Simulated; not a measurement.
# Cr_Al (0) in a 72-atom cell of AlN (P6_3mc)

One charge state (0) of a substitutional impurity in AlN (P6_3mc), run in a cell of 72 host atoms with 1 Al taken out and 1 Cr put in.

Calculated with an electronic-structure code; plane-wave PAW DFT, r2SCAN; relaxation and single points of a defect supercell.

## Step 1: The structure

The cell holds 72 atoms: 35 Al, 36 N and 1 Cr. Cell: a = 9.320 Å, b = 9.320 Å, c = 9.956 Å, α = 90.0°, β = 90.0°, γ = 120.0°. It derives from AlN (space group P6_3mc). Nearest the centre at fractional (0.444, 0.556, 0.500): Cr34 at 0.00 Å, N11 at 1.89 Å, N43 at 1.89 Å, N35 at 1.89 Å, N40 at 1.90 Å, Al9 at 3.07 Å, Al13 at 3.07 Å, Al41 at 3.07 Å.

As a file:

```xyz
72
Lattice="9.3196 0.0000 0.0000 -4.6598 8.0710 0.0000 0.0000 0.0000 9.9565" Properties=species:S:1:pos:R:3 pbc="T T T"
Al    1.5533    0.8968    2.4852
Al    0.0000    1.7936    4.9743
N     1.5533    0.8968    4.3848
N     0.0000    1.7936    1.8957
Al    1.5533    0.8968    7.4634
Al    0.0000    1.7936    9.9525
N     1.5533    0.8968    9.3631
N     0.0000    1.7936    6.8739
Al    0.0000    3.5871    2.4852
Al   -1.5533    4.4839    4.9743
N     0.0000    3.5871    4.3848
N    -1.5533    4.4839    1.8957
Al    0.0000    3.5871    7.4634
Al   -1.5533    4.4839    9.9525
N     0.0000    3.5871    9.3631
N    -1.5533    4.4839    6.8739
Al   -1.5533    6.2774    2.4852
Al   -3.1065    7.1742    4.9743
N    -1.5533    6.2774    4.3848
N    -3.1065    7.1742    1.8957
Al   -1.5533    6.2774    7.4634
Al   -3.1065    7.1742    9.9525
N    -1.5533    6.2774    9.3631
N    -3.1065    7.1742    6.8739
Al    4.6598    0.8968    2.4852
Al    3.1065    1.7936    4.9743
N     4.6598    0.8968    4.3848
N     3.1065    1.7936    1.8957
Al    4.6598    0.8968    7.4634
Al    3.1065    1.7936    9.9525
N     4.6598    0.8968    9.3631
N     3.1065    1.7936    6.8739
Al    3.1065    3.5871    2.4852
Cr    1.5533    4.4839    4.9743
N     3.1065    3.5871    4.3848
N     1.5533    4.4839    1.8957
Al    3.1065    3.5871    7.4634
Al    1.5533    4.4839    9.9525
N     3.1065    3.5871    9.3631
N     1.5533    4.4839    6.8739
Al    1.5533    6.2774    2.4852
Al    0.0000    7.1742    4.9743
N     1.5533    6.2774    4.3848
N     0.0000    7.1742    1.8957
Al    1.5533    6.2774    7.4634
Al    0.0000    7.1742    9.9525
N     1.5533    6.2774    9.3631
N     0.0000    7.1742    6.8739
Al    7.7663    0.8968    2.4852
Al    6.2130    1.7936    4.9743
N     7.7663    0.8968    4.3848
N     6.2130    1.7936    1.8957
Al    7.7663    0.8968    7.4634
Al    6.2130    1.7936    9.9525
N     7.7663    0.8968    9.3631
N     6.2130    1.7936    6.8739
Al    6.2130    3.5871    2.4852
Al    4.6598    4.4839    4.9743
N     6.2130    3.5871    4.3848
N     4.6598    4.4839    1.8957
Al    6.2130    3.5871    7.4634
Al    4.6598    4.4839    9.9525
N     6.2130    3.5871    9.3631
N     4.6598    4.4839    6.8739
Al    4.6598    6.2774    2.4852
Al    3.1065    7.1742    4.9743
N     4.6598    6.2774    4.3848
N     3.1065    7.1742    1.8957
Al    4.6598    6.2774    7.4634
Al    3.1065    7.1742    9.9525
N     4.6598    6.2774    9.3631
N     3.1065    7.1742    6.8739
```

The host's dielectric constants go in as inputs: (4.49, 4.49, 4.72) for the electrons alone, (8.15, 8.15, 9.65) with the ions, computed on the host (DFPT, PBEsol, on the r2SCAN cell), and a cell off the functional's own equilibrium shifts the ionic part.

The cell's shortest repeat is 9.3 Å.

Spin is on, and the cell's moment is fixed at 3 μB.

## Step 2: Geometry, r2SCAN

Random displacements of about 0.05 Å break the site symmetry at the start, so that the relaxation can reach a distorted minimum if there is one. Forces are taken at one point at (¼, ¼, ¼). The moment is locked at 3 μB to get this spin state; other moments, where tried, are runs of their own.

q0_M3.relax/input.yaml

```yaml
crystal:
  lattice:
    - [9.31956554, 9.0e-08, 0.0]
    - [-4.65978284, 8.07098046, 0.0]
    - [0.0, 0.0, 9.95647772]
  atoms:
    - { symbol: Al, position: [0.22222222, 0.11111111, 0.24960167] }
    - { symbol: Al, position: [0.11111111, 0.22222222, 0.49960167] }
    - { symbol: "N", position: [0.22222222, 0.11111111, 0.44039833] }
    - { symbol: "N", position: [0.11111111, 0.22222222, 0.19039833] }
    - { symbol: Al, position: [0.22222222, 0.11111111, 0.74960167] }
    - { symbol: Al, position: [0.11111111, 0.22222222, 0.99960167] }
    - { symbol: "N", position: [0.22222222, 0.11111111, 0.94039833] }
    - { symbol: "N", position: [0.11111111, 0.22222222, 0.69039833] }
    - { symbol: Al, position: [0.22222222, 0.44444444, 0.24960167] }
    - { symbol: Al, position: [0.11111111, 0.55555556, 0.49960167] }
    - { symbol: "N", position: [0.22222222, 0.44444444, 0.44039833] }
    - { symbol: "N", position: [0.11111111, 0.55555556, 0.19039833] }
    - { symbol: Al, position: [0.22222222, 0.44444444, 0.74960167] }
    - { symbol: Al, position: [0.11111111, 0.55555556, 0.99960167] }
    - { symbol: "N", position: [0.22222222, 0.44444444, 0.94039833] }
    - { symbol: "N", position: [0.11111111, 0.55555556, 0.69039833] }
    - { symbol: Al, position: [0.22222222, 0.77777778, 0.24960167] }
    - { symbol: Al, position: [0.11111111, 0.88888889, 0.49960167] }
    - { symbol: "N", position: [0.22222222, 0.77777778, 0.44039833] }
    - { symbol: "N", position: [0.11111111, 0.88888889, 0.19039833] }
    - { symbol: Al, position: [0.22222222, 0.77777778, 0.74960167] }
    - { symbol: Al, position: [0.11111111, 0.88888889, 0.99960167] }
    - { symbol: "N", position: [0.22222222, 0.77777778, 0.94039833] }
    - { symbol: "N", position: [0.11111111, 0.88888889, 0.69039833] }
    - { symbol: Al, position: [0.55555556, 0.11111111, 0.24960167] }
    - { symbol: Al, position: [0.44444444, 0.22222222, 0.49960167] }
    - { symbol: "N", position: [0.55555556, 0.11111111, 0.44039833] }
    - { symbol: "N", position: [0.44444444, 0.22222222, 0.19039833] }
    - { symbol: Al, position: [0.55555556, 0.11111111, 0.74960167] }
    - { symbol: Al, position: [0.44444444, 0.22222222, 0.99960167] }
    - { symbol: "N", position: [0.55555556, 0.11111111, 0.94039833] }
    - { symbol: "N", position: [0.44444444, 0.22222222, 0.69039833] }
    - { symbol: Al, position: [0.55555556, 0.44444444, 0.24960167] }
    - { symbol: Cr, position: [0.44444444, 0.55555556, 0.49960167], spin: 3.0 }
    - { symbol: "N", position: [0.55555556, 0.44444444, 0.44039833] }
    - { symbol: "N", position: [0.44444444, 0.55555556, 0.19039833] }
    - { symbol: Al, position: [0.55555556, 0.44444444, 0.74960167] }
    - { symbol: Al, position: [0.44444444, 0.55555556, 0.99960167] }
    - { symbol: "N", position: [0.55555556, 0.44444444, 0.94039833] }
    - { symbol: "N", position: [0.44444444, 0.55555556, 0.69039833] }
    - { symbol: Al, position: [0.55555556, 0.77777778, 0.24960167] }
    - { symbol: Al, position: [0.44444444, 0.88888889, 0.49960167] }
    - { symbol: "N", position: [0.55555556, 0.77777778, 0.44039833] }
    - { symbol: "N", position: [0.44444444, 0.88888889, 0.19039833] }
    - { symbol: Al, position: [0.55555556, 0.77777778, 0.74960167] }
    - { symbol: Al, position: [0.44444444, 0.88888889, 0.99960167] }
    - { symbol: "N", position: [0.55555556, 0.77777778, 0.94039833] }
    - { symbol: "N", position: [0.44444444, 0.88888889, 0.69039833] }
    - { symbol: Al, position: [0.88888889, 0.11111111, 0.24960167] }
    - { symbol: Al, position: [0.77777778, 0.22222222, 0.49960167] }
    - { symbol: "N", position: [0.88888889, 0.11111111, 0.44039833] }
    - { symbol: "N", position: [0.77777778, 0.22222222, 0.19039833] }
    - { symbol: Al, position: [0.88888889, 0.11111111, 0.74960167] }
    - { symbol: Al, position: [0.77777778, 0.22222222, 0.99960167] }
    - { symbol: "N", position: [0.88888889, 0.11111111, 0.94039833] }
    - { symbol: "N", position: [0.77777778, 0.22222222, 0.69039833] }
    - { symbol: Al, position: [0.88888889, 0.44444444, 0.24960167] }
    - { symbol: Al, position: [0.77777778, 0.55555556, 0.49960167] }
    - { symbol: "N", position: [0.88888889, 0.44444444, 0.44039833] }
    - { symbol: "N", position: [0.77777778, 0.55555556, 0.19039833] }
    - { symbol: Al, position: [0.88888889, 0.44444444, 0.74960167] }
    - { symbol: Al, position: [0.77777778, 0.55555556, 0.99960167] }
    - { symbol: "N", position: [0.88888889, 0.44444444, 0.94039833] }
    - { symbol: "N", position: [0.77777778, 0.55555556, 0.69039833] }
    - { symbol: Al, position: [0.88888889, 0.77777778, 0.24960167] }
    - { symbol: Al, position: [0.77777778, 0.88888889, 0.49960167] }
    - { symbol: "N", position: [0.88888889, 0.77777778, 0.44039833] }
    - { symbol: "N", position: [0.77777778, 0.88888889, 0.19039833] }
    - { symbol: Al, position: [0.88888889, 0.77777778, 0.74960167] }
    - { symbol: Al, position: [0.77777778, 0.88888889, 0.99960167] }
    - { symbol: "N", position: [0.88888889, 0.77777778, 0.94039833] }
    - { symbol: "N", position: [0.77777778, 0.88888889, 0.69039833] }
  host:
    repeats: [3, 3, 2]
    atoms:
      - { symbol: Al, position: [0.66666667, 0.33333333, 0.49920333] }
      - { symbol: Al, position: [0.33333333, 0.66666667, 0.99920333] }
      - { symbol: "N", position: [0.66666667, 0.33333333, 0.88079667] }
      - { symbol: "N", position: [0.33333333, 0.66666667, 0.38079667] }
basis:
  ecutwfc: 500
  xc_grid: 2
hamiltonian:
  xc: r2scan
  pseudopotentials: { kind: paw, paw: { folder: soft_1 } }
kpoints:
  mp_grid: { grid: [1, 1, 1], shift: [0.25, 0.25, 0.25] }
magnetization:
  spin_polarized: true
  initial_magnetization: 3
  spin_locking: { lock_magnetization: hard }
scf:
  occupations: { method: fixed }
  max_iter: 80
output:
  forces: true
  charged_corrections:
    epsilon: [4.49, 4.49, 4.72]
    static_epsilon: [8.15, 8.15, 9.65]
    defect_position: [0.444444, 0.555556, 0.499602]
relax:
  f_tol: 0.02
  max_steps: 80
  random_displacement: { amplitude: 0.05, seed: 3733 }
checkpoint:
  write: "../q0_M3.relax.run"
  compress: false
  write_wavefunctions: true
  write_every: 100000
```

Run with:

```console
$ dft run input.yaml --threads 4 --pin off --max-ram 15073MiB --backend cpu --events-out ev --progress --plain --runs-dir out
```

Numbers of over 12 decimals in the logs are rounded to 6 here.

The program printed:

```text
[... repeated set-up lines and file paths are left out, and long positions are rounded to six places ...]
Warning: This run holds its total moment fixed (magnetization.spin_locking.lock_magnetization: hard) and mixes its density by anderson or broyden (scf.mixing.algorithm, typed or taken by auto). [...]
Engine: dft, aarch64-unknown-linux-gnu
Pseudopotentials: kind: paw
Pseudopotential: Al, paw, valence charge 3, recommended cutoff 500 eV (meta_gga), soft_1/Al.paw
Pseudopotential: N, paw, valence charge 5, recommended cutoff 500 eV (meta_gga), soft_1/N.paw
Pseudopotential: Cr, paw, valence charge 14, recommended cutoff 500 eV (meta_gga), soft_1/Cr.paw
Functional definition: r2SCAN
  parameter k0 = 0.174
  parameter k1 = 0.065
  parameter a1 = 4.9479
  exchange = r2scan_x(k0 = k0, k1 = k1, a1 = a1)
  correlation = r2scan_c
Crystal: 72 atoms, lattice volume = 748.907 Å³
Basis set: ecut = 500 eV, 18913 PW (Γ), exchange–correlation on 144×144×150 points (8 copies of the dense FFT grid, shifted against one another)
Bands: 223, of which v1, the nominal top of the filled ones, is band 150 counted from 1 (149 counted from 0)
Symmetry: 1 space group operations
k-points: 1
Non-local potential: Al, projectors of the file, l = 0: 2, l = 1: 2, l = 2: 1
Non-local potential: N, projectors of the file, l = 0: 2, l = 1: 2, l = 2: 1
Non-local potential: Cr, projectors of the file, l = 0: 3, l = 1: 2, l = 2: 3, l = 3: 1
PAW form: soft (Blöchl's): semilocal exchange-correlation on the pseudo side does not see the compensation charge
PAW frozen core: Al, regenerated for the run's functional (the file was generated under x = pbe(κ = 0.804, μ = 0.219515), c = pbe(β = 0.066725))
PAW frozen core: N, regenerated for the run's functional (the file was generated under x = pbe(κ = 0.804, μ = 0.219515), c = pbe(β = 0.066725))
PAW frozen core: Cr, regenerated for the run's functional (the file was generated under x = pbe(κ = 0.804, μ = 0.219515), c = pbe(β = 0.066725))
PAW one-centre angular grid: Al, 302 points (default); XC on 160 Gauss nodes
PAW one-centre angular grid: N, 302 points (default); XC on 160 Gauss nodes
PAW one-centre angular grid: Cr, 590 points (default); XC on 160 Gauss nodes
Initial density: superposition of atomic densities (chi_scale 0.1, normalization cell, long waves kept (reshape's long-wave potential 0.30 eV rms))
Starting moments: Σ|m| = 3 μB on 1 of 72 sites
Initial wavefunctions: pseudopotential atomic-orbital guess
Functional: x = r2scan, c = r2scan; τ floored in thin density (d = 2e-4 eV/Å³)
SCF iter   1: F=—  HF=-36298.498272 eV  |F-HF|=—  |Δ(HF+E_count)|=         —  Δρ=6.70e-2 (↑6.70e-2 ↓6.69e-2)  dr2=1.65e2  dr2_τ=4.80e0  dr2_m=2.96e-1  M=3.000 μB ∫|m|=3.328 μB  β_m=1.20  ethr=3.10e-3  ⟨swp⟩=5.5  Hψ=1529  notcnv=0  defer=140
preconditioner: auto → Resta (q_TF=auto, 2.341 Å⁻¹)  ε∞=3.4  [insulator: Δε(μ)=0.186 eV  Ē_g=14.953 eV  n_scr=162 (ndim 8)  ℏωp=23.1 eV  f_vac=0.000  ε∞_Penn≈3.4]
spin=Collinear: Resta preconditioning applied to the charge; magnetization (m = ρ↑ − ρ↓) channel mixes plain (no charge-response kernel on spin).
SCF iter   2: F=—  HF=-36266.707948 eV  |F-HF|=—  |Δ(HF+E_count)|=    3.18e1  Δρ=3.49e-2 (↑3.49e-2 ↓3.49e-2)  dr2=4.56e1  dr2_τ=3.70e-1  dr2_m=9.87e-3  M=3.000 μB ∫|m|=3.382 μB  β_m=1.20  ethr=3.10e-3  ⟨swp⟩=2.5  Hψ=770  notcnv=0  defer=143  κ⁻¹=1.0e0(r=1)
SCF iter   3: F=—  HF=-36262.563569 eV  |F-HF|=—  |Δ(HF+E_count)|=    4.14e0  Δρ=1.76e-2 (↑1.76e-2 ↓1.76e-2)  dr2=5.86e0  dr2_τ=6.05e-2  dr2_m=3.05e-3  M=3.000 μB ∫|m|=3.345 μB  β_m=1.20  ethr=3.10e-3  ⟨swp⟩=3.0  Hψ=613  notcnv=0  defer=141  κ⁻¹=6.5e-2(r=2)
SCF iter   4: F=—  HF=-36263.244879 eV  |F-HF|=—  |Δ(HF+E_count)|=   6.81e-1  Δρ=1.18e-2 (↑1.18e-2 ↓1.18e-2)  dr2=2.08e0  dr2_τ=3.08e-2  dr2_m=2.22e-4  M=3.000 μB ∫|m|=3.314 μB  β_m=1.20  ethr=1.96e-3  ⟨swp⟩=2.0  Hψ=468  notcnv=0  defer=141  κ⁻¹=6.2e-3(r=3)
SCF iter   5: F=—  HF=-36263.458638 eV  |F-HF|=—  |Δ(HF+E_count)|=   2.14e-1  Δρ=1.38e-3 (↑1.32e-3 ↓1.38e-3)  dr2=3.20e-2  dr2_τ=9.97e-4  dr2_m=3.64e-4  M=3.000 μB ∫|m|=3.253 μB  β_m=1.20  ethr=6.94e-4  ⟨swp⟩=2.0  Hψ=319  notcnv=0  defer=140  κ⁻¹=1.6e-4(r=4)
SCF iter   6: F=—  HF=-36263.465267 eV  |F-HF|=—  |Δ(HF+E_count)|=   6.63e-3  Δρ=8.51e-4 (↑8.51e-4 ↓8.51e-4)  dr2=1.18e-2  dr2_τ=1.93e-4  dr2_m=4.04e-5  M=3.000 μB ∫|m|=3.242 μB  β_m=1.20  ethr=1.07e-5  ⟨swp⟩=2.0  Hψ=555  notcnv=0  defer=143  κ⁻¹=6.9e-5(r=5)
SCF iter   7: F=—  HF=-36263.466310 eV  |F-HF|=—  |Δ(HF+E_count)|=   1.04e-3  Δρ=3.86e-4 (↑3.81e-4 ↓3.86e-4)  dr2=2.24e-3  dr2_τ=4.08e-5  dr2_m=1.36e-5  M=3.000 μB ∫|m|=3.238 μB  β_m=1.20  ethr=3.95e-6  ⟨swp⟩=2.5  Hψ=611  notcnv=0  defer=143  κ⁻¹=1.7e-5(r=6)
SCF iter   8: F=—  HF=-36263.466618 eV  |F-HF|=—  |Δ(HF+E_count)|=   3.08e-4  Δρ=1.19e-4 (↑1.19e-4 ↓1.18e-4)  dr2=4.20e-4  dr2_τ=4.07e-6  dr2_m=1.51e-6  M=3.000 μB ∫|m|=3.239 μB  β_m=1.20  ethr=7.48e-7  ⟨swp⟩=2.5  Hψ=749  notcnv=0  defer=143  κ⁻¹=2.3e-6(r=7)
SCF iter   9: F=—  HF=-36263.466686 eV  |F-HF|=—  |Δ(HF+E_count)|=   6.90e-5  Δρ=6.27e-5 (↑6.27e-5 ↓5.69e-5)  dr2=8.83e-5  dr2_τ=1.11e-6  dr2_m=1.84e-6  M=3.000 μB ∫|m|=3.239 μB  β_m=1.20  ethr=1.40e-7  ⟨swp⟩=2.5  Hψ=596  notcnv=0  defer=143  κ⁻¹=1.2e-6(r=8)
[...]
relax step   3: F+E_penalty+E_count = -36265.40564201 eV  Δ(F+E_penalty+E_count) = -5.499e-1 eV  max|allowed force component| = 1.465e-1 eV/Å  Δτ_max = 0.0594 Å  (7 SCF iters, dr2 threshold 5.85e-5 eV, accepted)
relax step   4: F+E_penalty+E_count = -36265.32116694 eV  Δ(F+E_penalty+E_count) = +8.448e-2 eV  max|allowed force component| = 8.535e-1 eV/Å  Δτ_max = 0.0961 Å  (11 SCF iters, dr2 threshold 1.34e-6 eV, rejected (line search))
relax step   5: F+E_penalty+E_count = -36265.41431038 eV  Δ(F+E_penalty+E_count) = -8.668e-3 eV  max|allowed force component| = 2.265e-2 eV/Å  Δτ_max = 0.0190 Å  (14 SCF iters, accepted)
[...]
relax step   6: F+E_penalty+E_count = -36265.41439726 eV  Δ(F+E_penalty+E_count) = -8.688e-5 eV  max|allowed force component| = 8.060e-3 eV/Å  Δτ_max = 0.0012 Å  (6 SCF iters, accepted)
NSCF: frozen V_eff on 1 k-points
the band table was solved once a step of the walk had ended and its energy, with any forces and stress, was formed, with the checks that follow a solve (2345 applications of the Hamiltonian). They found nothing against the state; [...]
iter 1 solved again at ethr=1.97e-11 eV; its pass at ethr=3.10e-3 eV (dr2=5.89e-8 eV) is discarded
SCF iter   1: F=—  HF=-36265.414397 eV  |F-HF|=—  |Δ(HF+E_count)|=         —  Δρ=1.68e-6 (↑1.68e-6 ↓1.56e-6)  dr2=5.89e-8  dr2_τ=5.08e-10  dr2_m=4.59e-10  M=3.000 μB ∫|m|=3.275 μB  β_m=1.20  ethr=1.97e-11  ⟨swp⟩=1.0  Hψ=1242  notcnv=0
SCF iter   2: F=-36265.414397 eV  HF=-36265.414397 eV  |F-HF|=1.05e-8  |Δ(HF+E_count)|=   8.60e-9  Δρ=1.34e-6 (↑1.34e-6 ↓1.18e-6)  dr2=3.37e-8  dr2_τ=2.83e-10  dr2_m=1.66e-10  M=3.000 μB ∫|m|=3.275 μB  ethr=1.97e-11  ⟨swp⟩=2.0  Hψ=753  notcnv=0
SCF 7 converged in 2 iterations: F = -36265.414397 eV  dr2 = 3.37e-8
NSCF: frozen V_eff on 1 k-points
the band table was solved once a step of the walk had ended and its energy, with any forces and stress, was formed, with the checks that follow a solve (1585 applications of the Hamiltonian). They found nothing against the state; [...]
SCF converged after 2 iterations
Stability not checked: this state was not tested for a lower state beside it, because the mixer in use, unlike msr1, does not test its closes by its own steps (another_mixer; see scf.mixing.algorithm and scf.lower_state_search)
Magnetization: 3.0000 μB (151.0000 up, 148.0000 down)
Absolute magnetization: 3.2789 μB (∫|ρ↑−ρ↓|, with the PAW one-centre terms)
Spin contamination: 0.0327 ħ² per cell (⟨S²⟩ above its minimum at these occupations)
Per-site moments (μB) at R_I (Å): [(1.5956558845386235e-5, 0.777391), (0.00322913, 0.764304), (0.00031188, 0.778269), [... 69 left out ...]
Free energy (F): -36265.414397 eV
Harris-Foulkes:  -36265.414397 eV  (|F-HF|=1.05e-8)
Internal energy: -36265.414397 eV  (E = F + TS)
E sigma→0 (E₀):  -36265.414397 eV
Fermi energy:    9.235935 (↑ 9.235935, ↓ 6.779157) eV
--- Per-component energies (eV) ---
  E_band       = 130.701161
  E_kinetic    = 5953.630341
  E_local      = -10082.137417  (includes V_loc(G=0)·N_el)
  E_nonlocal   = 1610.127709
  E_hartree    = 3977.221337
  E_xc         = -3541.513399
  E_vxc        = -4373.549944  (∫ρ·V_xc dr)
  E_paw        = -22535.935125  (= ΣΔE_a)
  E_vpaw       = -1167.774831  (= ΣTr[D̂ρ^β])
  E_aug_tail   = 0.000828  (compensation charges beyond the density's cutoff)
  E_vtau       = 235.961082  (kinetic-family band-sum trace: ∫τ·v_τ [+ j·A + Jᵃ·Aᵃ] dr)
  E_ewald      = -11643.368228
  E_core_change = -3.440443  (= ΣΔE_core)
  E_smearing   = -0.000000  (= −TS)
  E_closure    = 0.000000  (closes the sum)
  Σ components = -36265.414397   (vs F -36265.414397, Δ=0.00e0)
--- Forces (eV/Å), atoms counted from 1 ---
  atom   1  Al     0.00222408    -0.00014821    -0.00103291
  atom   2  Al    -0.00103599    -0.00141801     0.00127851
  [... 6 atoms left out ...]
  atom   9  Al     0.00005942    -0.00044192    -0.00216280
  [... 1 atom left out ...]
  atom  11  N      0.00433204     0.00675436     0.00206281
  [... 1 atom left out ...]
  atom  13  Al     0.00080058     0.00129853    -0.00225684
  [... 20 atoms left out ...]
  atom  34  Cr    -0.00504998    -0.00356681    -0.00814084
  atom  35  N      0.00250456    -0.00022495     0.00088949
  [... 1 atom left out ...]
  atom  37  Al    -0.00084616     0.00060841    -0.00175908
  [... 2 atoms left out ...]
  atom  40  N     -0.00111781     0.00132605     0.00710814
  atom  41  Al    -0.00026167    -0.00080795    -0.00088134
  [... 1 atom left out ...]
  atom  43  N     -0.00262596    -0.00118265     0.00045608
  [... 1 atom left out ...]
  atom  45  Al     0.00013066    -0.00114499    -0.00131717
  [... 27 atoms left out ...]
  max |Σ_I F_I| component: 4.83e-3 eV/Å
--- Band table (eV) ---
  k-point 0 ↑: bands = ["-66.8074", "-37.0597", "-37.0140", "-37.0022", [... 215 left out ...] "17.8755", "17.9282", "17.9830", "18.0189"]
  k-point 0 ↓: bands = ["-63.3300", "-33.8431", "-33.4258", "-33.2963", [... 215 left out ...] "17.8947", "17.9569", "18.0157", "18.0650"]
--- Relaxed structure (6 steps of the walk, 5 accepted, 0 SCFs on fresh bases) ---
  F+E_penalty+E_count = -36265.41439726 eV   max|allowed force component| = 8.060e-3 eV/Å
  atoms:
    - { symbol: Al, position: [0.222549, 0.110934, 0.249788] }
    - { symbol: Al, position: [0.109333, 0.219507, 0.500815] }
    [... 6 atoms left out ...]
    - { symbol: Al, position: [0.219473, 0.442273, 0.249107] }
    [... 1 atom left out ...]
    - { symbol: N, position: [0.209647, 0.435825, 0.438937] }
    [... 1 atom left out ...]
    - { symbol: Al, position: [0.221626, 0.443819, 0.749774] }
    [... 20 atoms left out ...]
    - { symbol: Cr, position: [0.443058, 0.557510, 0.493484] }
    - { symbol: N, position: [0.558898, 0.441638, 0.438579] }
    [... 1 atom left out ...]
    - { symbol: Al, position: [0.555669, 0.444918, 0.749484] }
    [... 2 atoms left out ...]
    - { symbol: N, position: [0.444385, 0.556218, 0.691942] }
    - { symbol: Al, position: [0.558302, 0.781079, 0.249120] }
    [... 1 atom left out ...]
    - { symbol: N, position: [0.564743, 0.790827, 0.438998] }
    [... 1 atom left out ...]
    - { symbol: Al, position: [0.556773, 0.778955, 0.749774] }
    [... 27 atoms left out ...]
```

Elapsed: 3.8 min, on 4 threads of Arm Neoverse V1, shared host; peak memory 2.8 GiB; 15 min of CPU time.

[end of part 1 of 2]

[Logs are printed without paths, hosts, clocks, repeated set-up lines and the standing remarks that a program may print on its own settings, such as how far it seeks lower states.]

[Hosts, paths, dates, database ids (printed as entryN), source tags and the programs' standing remarks are cut or masked in the printed files.]

[A defect's name tells the site on which it was built; relaxed atoms can leave that site.]

[For some hosts the program warned that the k-mesh of the response run may be too coarse for force constants and the static dielectric constant; such warnings are not shown here.]
